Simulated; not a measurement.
**Quasi-harmonic thermodynamics of ScAl3 (Pm-3m)**

Symmetry: Pm-3m, No. 221, cubic system. Conventional cell: a = 4.072 Å, b = 4.072 Å, c = 4.072 Å, α = 90.00°, β = 90.00°, γ = 90.00°. Nearest to Sc lie 12 Al at 2.88 Å. Al has 4 Sc at 2.88 Å and 8 Al at 2.88 Å nearest. Farther neighbours are not listed.

```
Sc Al
1.0
     4.07160    0.00000    0.00000
     0.00000    4.07160    0.00000
     0.00000    0.00000    4.07160
Sc Al
1 3
Direct
  0.00000 0.00000 0.00000
  0.50000 0.00000 0.50000
  0.00000 0.50000 0.50000
  0.50000 0.50000 0.00000
```

* method: DFT PBEsol, scalar-relativistic, plane waves, PAW
* program: unnamed code
* settings of one run: cutoff 487.2 eV, 12×12×12 k-mesh, Methfessel-Paxton occupations, smearing width 0.2 eV, highest temperature 900 K, menu sort converge, 4×4×4 q-mesh
* cost: 4 runs, 55 min in all on 8 threads of Intel Xeon at 2.70GHz, shared host (the runs of this entry)
* notes: The program’s warnings: thermal expansion settings.
* settings of these figures: PBEsol, 487.2 eV, k 12×12×12, q 4×4×4
* volume expansion coefficient at 298 K: 40.32 1e-6/K
* C_P at 298 K: 22.91 J/mol-atom/K
* entropy at 298 K: 23.95 J/mol-atom/K
* isothermal bulk modulus at 298 K: 86.53 GPa
* Grüneisen parameter at 298 K: 1.600
* volume at 298 K: 17.12 Å³/atom
* principal linear expansion coefficients at 298 K: 13.44, 13.44, 13.44 1e-6/K

Near room temperature ScAl3 expands by 40.3 × 10⁻⁶/K in volume by PBEsol, with C_P = 22.9 J/(mol K) per mole of atoms and B_T = 86.5 GPa. C_P at room temperature is 92 % of the classical 3R an atom, so the stiffest modes are still partly frozen out. In this metal the study includes the electrons' free energy, which adds a term that grows with temperature, so the heat capacities need not level off at 3R.

[Logs are printed without paths, hosts, clocks, repeated set-up lines and the standing remarks that a program may print on its own settings, such as how far it seeks lower states.]

[Hosts, paths, dates, database ids (printed as entryN), source tags and the programs' standing remarks are cut or masked in the printed files.]

[A step with changed settings may run another functional than the one named; its input shows which.]
